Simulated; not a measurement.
# LaAlS3 (model structure): what the settings do to the optical spectrum

Aim: to see which settings the spectrum of LaAlS3 (model structure) depends on, and what each costs. The cell was made here by substitution or stacking, whether or not such a phase is known. It was built so: All Fe replaced by Al and O replaced by S in the Pm-3m structure of LaFeO3.

Calculated with an electronic-structure code; DFT, PBE, plane-wave PAW, default files, scalar-relativistic, independent-particle optical response without local fields.

Report form: the programs' logs are mostly left out.

**1. Starting point**

It takes space group Pm-3m (No. 221, cubic). Conventional cell: a = 4.581 Å, b = 4.581 Å, c = 4.581 Å, α = 90.00°, β = 90.00°, γ = 90.00°. La has 12 S at 3.24 Å nearest. S has 2 Al at 2.29 Å and 4 La at 3.24 Å nearest. Al has 6 S at 2.29 Å nearest. All Fe replaced by Al and O replaced by S in the Pm-3m structure of LaFeO3. Farther neighbours and most contacts between anions are not listed.

**2. Relaxation**

The structure was built or cut out here, so it is relaxed before any spectrum is computed.

This step: DFT, PBE, plane-wave PAW, default files, scalar-relativistic, relaxation.

Contents of input.yaml:

```yaml
crystal:
  lattice:
    - [4.58107263, 0.0, 0.0]
    - [0.0, 4.58107263, 0.0]
    - [0.0, 0.0, 4.58107263]
  atoms:
    - { symbol: La, position: [0.0, 0.0, 0.0] }
    - { symbol: S, position: [0.5, 0.0, 0.5] }
    - { symbol: S, position: [0.0, 0.5, 0.5] }
    - { symbol: S, position: [0.5, 0.5, 0.0] }
    - { symbol: Al, position: [0.5, 0.5, 0.5] }
kpoints:
  mp_grid: { grid: [5, 5, 5] }
scf:
  occupations: { method: fermi_dirac, width: 0.05 }
hamiltonian:
  xc: pbe
  pseudopotentials: { kind: paw }
output:
  forces: true
  stress: true
relax:
  f_tol: 0.02
  max_steps: 50
  cell: {}
```

Started as:

```console
$ dft run input.yaml --threads 2 --pin off --max-ram 5120MiB --backend cpu --events-out ev --progress --plain --runs-dir out
```

The job ended after 1.3 s (2 threads of AMD EPYC 9R45, shared host; peak memory 0.43 GiB).

Step by step:

| step | energy less that of the first step (eV) | largest force component (eV/Å) | pressure (GPa) | volume (Å³) |
| --- | --- | --- | --- | --- |
| 1 | 0.0000 | 0.0000 | 6.06 | 96.14 |
| 2 | -0.1096 | 0.0000 | 0.62 | 101.63 |
| 3 | -0.1110 | 0.0000 | 0.06 | 102.29 |
| 4 | -0.1110 | 0.0000 | 0.00 | 102.36 |
| 5* | -0.1116 | 0.0000 | 0.01 | 102.36 |

Relaxation steps marked * repeat the geometry before them on a plane-wave basis chosen anew for their cell, so energy and pressure can jump there.

The run keeps the 48 symmetry operations that it works with, so distortions that break them were not tested.

| conventional cell, symmetrised | before | after | change |
| --- | --- | --- | --- |
| a (Å) | 4.581 | 4.678 | +2.1 % |
| b (Å) | 4.581 | 4.678 | +2.1 % |
| c (Å) | 4.581 | 4.678 | +2.1 % |
| volume (Å³/atom) | 19.23 | 20.47 | +6.5 % |

The relaxed structure:

```cif
data_structure
_symmetry_space_group_name_H-M 'P 1'
_symmetry_Int_Tables_number 1
_cell_length_a 4.6778
_cell_length_b 4.6778
_cell_length_c 4.6778
_cell_angle_alpha 90.000
_cell_angle_beta 90.000
_cell_angle_gamma 90.000
_cell_volume 102.36
loop_
_atom_site_label
_atom_site_type_symbol
_atom_site_fract_x
_atom_site_fract_y
_atom_site_fract_z
_atom_site_occupancy
La1 La 0.00000 0.00000 0.00000 1
S2 S 0.50000 0.00000 0.50000 1
S3 S 0.00000 0.50000 0.50000 1
S4 S 0.50000 0.50000 0.00000 1
Al5 Al 0.50000 0.50000 0.50000 1
```

The relaxation ends with a pressure of 0.01 GPa.

**3. Spectrum**

With the density converged, the vertical transitions are summed over the zone.

This step: DFT, PBE, plane-wave PAW, default files, scalar-relativistic, independent-particle optical response without local fields.

Contents of input.yaml:

```yaml
crystal:
  lattice:
    - [4.6777925597, 0.0, 0.0]
    - [0.0, 4.6777925597, 0.0]
    - [0.0, 0.0, 4.6777925597]
  atoms:
    - { symbol: La, position: [0.0, 0.0, 0.0] }
    - { symbol: S, position: [0.5, 0.0, 0.5] }
    - { symbol: S, position: [0.0, 0.5, 0.5] }
    - { symbol: S, position: [0.5, 0.5, 0.0] }
    - { symbol: Al, position: [0.5, 0.5, 0.5] }
kpoints:
  mp_grid: { grid: [6, 6, 6] }
scf:
  occupations: { method: fermi_dirac, width: 0.1 }
hamiltonian:
  xc: pbe
  pseudopotentials: { kind: paw }
output:
  optics:
    e_range: [0, 25]
    de: 0.05
    sigma: 0.1
    drude_damping: 0.1
    nscf_kmesh: { grid: [8, 8, 8] }
    bands: auto
```

The job ended after 39 s (2 threads; peak memory 1.6 GiB).

This step gave:

* main peak of the optical conductivity above 1 eV, first axis: 6.968 eV
* Drude plasma energy, first axis: 0.8562 eV
* bands summed: 89
* spectra valid up to: 31.72 eV
* program's estimate of the k-sum error in Im epsilon: 0.04 %
* electrons in the f-sum: 28.81

The Im ε, any direction has structure finer than the step of the table below, so its rows give means over 0.5 eV, whole bins alone (the curve runs from 0.3 to 25 eV). Peaks (eV: height): 2.15: 6.03, 3.50: 12.1, 6.00: 10.1, 19.65: 2.89.

The Im ε, any direction by photon energy; means over each step:

| photon energy (eV) | Im ε, any direction |
| --- | --- |
| 1.0 | 0.626 |
| 1.5 | 0.800 |
| 2.0 | 4.63 |
| 2.5 | 4.50 |
| 3.0 | 7.49 |
| 3.5 | 10.6 |
| 4.0 | 8.95 |
| 4.5 | 8.47 |
| 5.0 | 8.46 |
| 5.5 | 8.68 |
| 6.0 | 9.79 |
| 6.5 | 8.62 |
| 7.0 | 8.50 |
| 7.5 | 7.47 |
| 8.0 | 6.27 |
| 8.5 | 4.78 |
| 9.0 | 5.22 |
| 9.5 | 4.23 |
| 10.0 | 2.98 |
| 10.5 | 2.35 |
| 11.0 | 2.01 |
| 11.5 | 1.71 |
| 12.0 | 1.37 |
| 12.5 | 1.31 |
| 13.0 | 1.19 |
| 13.5 | 1.01 |
| 14.0 | 0.834 |
| 14.5 | 0.739 |
| 15.0 | 0.722 |
| 15.5 | 0.535 |
| 16.0 | 0.483 |
| 16.5 | 0.356 |
| 17.0 | 0.306 |
| 17.5 | 0.303 |
| 18.0 | 0.512 |
| 18.5 | 0.776 |
| 19.0 | 1.14 |
| 19.5 | 2.30 |
| 20.0 | 2.12 |
| 20.5 | 1.57 |
| 21.0 | 1.70 |
| 21.5 | 1.41 |
| 22.0 | 0.262 |
| 22.5 | 0.273 |
| 23.0 | 0.239 |
| 23.5 | 0.247 |
| 24.0 | 0.297 |
| 24.5 | 0.196 |

**4. A changed input**

In this try the input is made faulty on purpose, to show what that does.

input.yaml: that of step 3 with these lines changed.

```diff
@@ -15,2 +15,3 @@
   occupations: { method: fermi_dirac, width: 0.1 }
+  max_iter: 60
 hamiltonian:
@@ -26 +27,2 @@
     bands: auto
+    scheme: cold
```

Wall time 0.02 s (2 threads); peak memory 0.031 GiB.

The run ended with an error.

The fault put into the input: cold smearing asked as the line shape (output.optics.scheme = "cold").

The cure is to go back to the base run's input.

**5. Spin-orbit coupling**

Does spin-orbit coupling matter here? It needs spinor wave functions, so it costs several times more.

This step: DFT, PBE, plane-wave PAW, default files, with spin-orbit coupling, independent-particle optical response without local fields.

input.yaml, the sections that differ from step 4:

```yaml
scf:
  occupations: { method: fermi_dirac, width: 0.1 }
hamiltonian:
  xc: pbe
  pseudopotentials: { kind: paw_fr }
magnetization:
  noncollinear: true
  spin_orbit: true
output:
  optics:
    e_range: [0, 15]
    de: 0.05
    sigma: 0.1
    drude_damping: 0.1
    nscf_kmesh: { grid: [8, 8, 8] }
    bands: { spectra_wanted_up_to: 15 }
# crystal, kpoints: as in step 4
```

The job ended after 5.3 min (2 threads; peak memory 2.8 GiB; 8.4 min of CPU time).

This step gave:

- main peak of the optical conductivity above 1 eV, first axis: 6.980 eV
- Drude plasma energy, first axis: 0.8578 eV
- bands summed: 116
- spectra valid up to: 19.47 eV
- program's estimate of the k-sum error in Im epsilon: 0.06 %
- electrons in the f-sum: 28.03

The runs together. The Im ε by photon energy; read off at these points:

| photon energy (eV) | base run | spin-orbit coupling |
| --- | --- | --- |
| 1.0 | 0.644 | 0.639 |
| 2.0 | 5.19 | 4.58 |
| 3.0 | 8.72 | 8.37 |
| 3.5 | 12.1 | 11.8 |
| 4.0 | 8.95 | 8.91 |
| 4.4 | 8.95 | 8.93 |
| 5.0 | 9.09 | 8.99 |
| 6.0 | 10.1 | 10.1 |
| 7.0 | 9.10 | 9.10 |
| 8.0 | 6.28 | 6.30 |
| 9.0 | 5.39 | 5.40 |
| 10.0 | 2.97 | 2.99 |
| 11.0 | 2.01 | 1.99 |
| 12.0 | 1.34 | 1.34 |
| 13.0 | 1.18 | 1.18 |
| 14.0 | 0.832 | 0.821 |
| 15.0 | 0.747 | 0.750 |
| 16.0 | 0.484 | - |
| 17.0 | 0.304 | - |
| 18.0 | 0.417 | - |
| 19.0 | 1.16 | - |
| 20.0 | 2.02 | - |
| 21.0 | 1.55 | - |
| 22.0 | 0.218 | - |
| 23.0 | 0.234 | - |
| 24.0 | 0.318 | - |
| 25.0 | 0.221 | - |

The conductivity's main peak above 1 eV hardly moves (6.968 to 6.980 eV) and the Drude plasma energy along the first axis hardly moves (0.8562 to 0.8578 eV), at 8.2 times the base run's time.

**6. Norm-conserving files**

The geometry of step 3 again, with the potentials and the cutoff changed.

Another family of potentials for the same physics.

This step: DFT, PBE, plane waves, norm-conserving files, scalar-relativistic, independent-particle optical response without local fields.

input.yaml, the sections that differ from step 5:

```yaml
hamiltonian:
  xc: pbe
  pseudopotentials: { kind: nc }
output:
  optics:
    e_range: [0, 25]
    de: 0.05
    sigma: 0.1
    drude_damping: 0.1
    nscf_kmesh: { grid: [8, 8, 8] }
    bands: auto
# crystal, kpoints, scf: as in step 5
# magnetization: removed
```

The cutoff isn't typed and follows the default for these files.

Run time: 84 s. Hardware: 2 threads; peak memory 2.5 GiB; 2.8 min of CPU time.

Numbers from this step:

| Quantity | Value |
| --- | --- |
| Drude plasma energy, first axis | 0.8496 eV |
| bands summed | 89 |
| spectra valid up to | 31.70 eV |
| program's estimate of the k-sum error in Im epsilon | 0.05 % |
| electrons in the f-sum | 29.12 |

The Im ε has structure finer than the step of the table below, so its rows give means over 1 eV, whole bins alone (the curve runs from 0.3 to 25 eV). Peaks (eV: height): base run 2.1: 6.03, 3.5: 12.1, 6.0: 10.1, 19.6: 2.89; norm-conserving files 2.1: 6.06, 3.0: 8.60, 3.5: 11.9, 6.0: 10.0, 19.6: 3.00.

The runs together. Im ε against photon energy; means over each step:

| photon energy (eV) | base run | norm-conserving files |
| --- | --- | --- |
| 1 | 0.618 | 0.614 |
| 2 | 3.74 | 3.77 |
| 3 | 7.31 | 7.17 |
| 4 | 9.43 | 9.33 |
| 5 | 8.37 | 8.29 |
| 6 | 9.45 | 9.40 |
| 7 | 8.19 | 8.15 |
| 8 | 6.14 | 6.16 |
| 9 | 4.95 | 4.98 |
| 10 | 3.07 | 3.11 |
| 11 | 2.02 | 2.05 |
| 12 | 1.42 | 1.44 |
| 13 | 1.18 | 1.21 |
| 14 | 0.846 | 0.873 |
| 15 | 0.686 | 0.710 |
| 16 | 0.462 | 0.479 |
| 17 | 0.309 | 0.319 |
| 18 | 0.558 | 0.582 |
| 19 | 1.20 | 1.26 |
| 20 | 2.16 | 2.24 |
| 21 | 1.71 | 1.78 |
| 22 | 0.410 | 0.406 |
| 23 | 0.245 | 0.248 |
| 24 | 0.263 | 0.266 |

The conductivity's main peak above 1 eV hardly moves (6.968 to 6.980 eV) and the Drude plasma energy along the first axis goes from 0.856 to 0.850 eV, at 2.1 times the base run's time.

**7. Sum at the mesh points, shifted, 7×7×7**

Without k·p interpolation the sum runs over the mesh points alone, as most programs do it; it is cheaper and noisier.

This step: DFT, PBE, plane-wave PAW, default files, scalar-relativistic, independent-particle optical response without local fields.

input.yaml: that of step 6 with these lines changed.

```diff
@@ -17,3 +17,3 @@
   xc: pbe
-  pseudopotentials: { kind: nc }
+  pseudopotentials: { kind: paw }
 output:
@@ -24,3 +24,4 @@
     drude_damping: 0.1
-    nscf_kmesh: { grid: [8, 8, 8] }
+    nscf_kmesh: { grid: [7, 7, 7], shift: [0.5, 0.5, 0.5] }
+    kdotp_interpolation: "off"
     bands: auto
```

The job ended after 5.2 s (2 threads; peak memory 0.53 GiB).

Read-outs, printed or worked out from the files:

```
Drude plasma energy, first axis : 0.9437 eV
spectra valid up to             : 31.87 eV
electrons in the f-sum          : 28.81
```

The sum runs over mesh points 0.19 Å⁻¹ apart with no interpolation, so peaks are partly noise of the mesh, and the Drude plasma energy, a sum over the Fermi surface, isn't converged.

The Im ε has structure finer than the step of the table below, so its rows give means over 0.5 eV, whole bins alone (the curve runs from 0.3 to 25 eV). Peaks (eV: height): base run 2.15: 6.03, 3.50: 12.1, 6.00: 10.1, 19.65: 2.89; sum at the mesh points, shifted, 7×7×7 3.35: 11.7, 3.70: 12.7, 4.05: 12.7, 5.45: 11.0, 6.10: 14.2, 6.95: 9.96, 7.70: 9.73.

The runs together. Im ε against photon energy; means over each step:

| photon energy (eV) | base run | sum at the mesh points, shifted, 7×7×7 |
| --- | --- | --- |
| 1.0 | 0.626 | 0.917 |
| 1.5 | 0.800 | 0.470 |
| 2.0 | 4.63 | 5.27 |
| 2.5 | 4.50 | 4.43 |
| 3.0 | 7.49 | 6.92 |
| 3.5 | 10.6 | 10.8 |
| 4.0 | 8.95 | 9.79 |
| 4.5 | 8.47 | 7.64 |
| 5.0 | 8.46 | 8.33 |
| 5.5 | 8.68 | 8.37 |
| 6.0 | 9.79 | 10.9 |
| 6.5 | 8.62 | 8.12 |
| 7.0 | 8.50 | 8.38 |
| 7.5 | 7.47 | 7.59 |
| 8.0 | 6.27 | 5.96 |
| 8.5 | 4.78 | 4.91 |
| 9.0 | 5.22 | 5.39 |
| 9.5 | 4.23 | 4.09 |
| 10.0 | 2.98 | 3.18 |
| 10.5 | 2.35 | 2.06 |
| 11.0 | 2.01 | 1.93 |
| 11.5 | 1.71 | 1.92 |
| 12.0 | 1.37 | 1.43 |
| 12.5 | 1.31 | 1.12 |
| 13.0 | 1.19 | 1.27 |
| 13.5 | 1.01 | 1.00 |
| 14.0 | 0.834 | 0.840 |
| 14.5 | 0.739 | 0.746 |
| 15.0 | 0.722 | 0.722 |
| 15.5 | 0.535 | 0.489 |
| 16.0 | 0.483 | 0.511 |
| 16.5 | 0.356 | 0.393 |
| 17.0 | 0.306 | 0.276 |
| 17.5 | 0.303 | 0.311 |
| 18.0 | 0.512 | 0.499 |
| 18.5 | 0.776 | 0.747 |
| 19.0 | 1.14 | 1.28 |
| 19.5 | 2.30 | 2.01 |
| 20.0 | 2.12 | 2.52 |
| 20.5 | 1.57 | 1.20 |
| 21.0 | 1.70 | 1.94 |
| 21.5 | 1.41 | 1.28 |
| 22.0 | 0.262 | 0.284 |
| 22.5 | 0.273 | 0.281 |
| 23.0 | 0.239 | 0.216 |
| 23.5 | 0.247 | 0.291 |
| 24.0 | 0.297 | 0.260 |
| 24.5 | 0.196 | 0.227 |

The Drude plasma energy along the first axis goes from 0.856 to 0.944 eV, in 13 % of the base run's time.

**8. Runs side by side**

Missteps, static runs and runs along another axis are left out of this table.

Times are for 2 threads of AMD EPYC 9R45, shared host. Results by setting:

| no. | run | Drude plasma energy, first axis (eV) | time | memory (GiB) |
| --- | --- | --- | --- | --- |
| 1 | spectrum | 0.8562 | 39 s | 1.6 |
| 2 | spin-orbit coupling | 0.8578 | 5.3 min | 2.8 |
| 3 | norm-conserving files | 0.8496 | 84 s | 2.5 |
| 4 | sum at the mesh points, shifted, 7×7×7 (k not converged) | 0.9437 | 5.2 s | 0.53 |

**9. What came out**

```yaml
main_peak_of_the_optical_conductivity_above_1_ev_first_axis: 6.97 eV
drude_plasma_energy_first_axis: 0.856 eV
```

In words: The Drude plasma energy along the first axis, missteps apart, moves most in “sum at the mesh points, shifted, 7×7×7” (+10 %). It changes by under 1 % in “norm-conserving files” and “spin-orbit coupling”. Along x the bare Drude plasma energy is 0.9 eV; Re ε first rises through zero at 0.26 eV, far lower, because interband transitions screen the carriers. Im ε is 4.8 there, so the loss peak at that energy is weak. Across the runs of step 8 the Drude plasma energy, first axis runs from 0.850 eV (norm-conserving files) to 0.944 eV (sum at the mesh points, shifted, 7×7×7 (k not converged)), while the wall time spans a factor of 62. In the base run ε includes the program's bounded estimate of what the bands above those summed add. The carriers' damping of 0.1 eV is typed, not computed; at 0.8 eV the carriers give 24 % of Im ε along the first axis; the rest comes from the sum over bands, which at low energy also holds close bands and the noise of the mesh. Spin-orbit coupling is left out of the base run although heavy atoms are present. Bands touch or overlap by little at this level, so the carriers are few and their weight hangs on smearing, mesh and functional. The Fermi-Dirac width of 0.1 eV acts as an electron temperature of 1200 K in the carriers' term.

[Logs are printed without paths, hosts, clocks, repeated set-up lines and the standing remarks that a program may print on its own settings, such as how far it seeks lower states.]

[Hosts, paths, dates, database ids (printed as entryN), source tags and the programs' standing remarks are cut or masked in the printed files.]
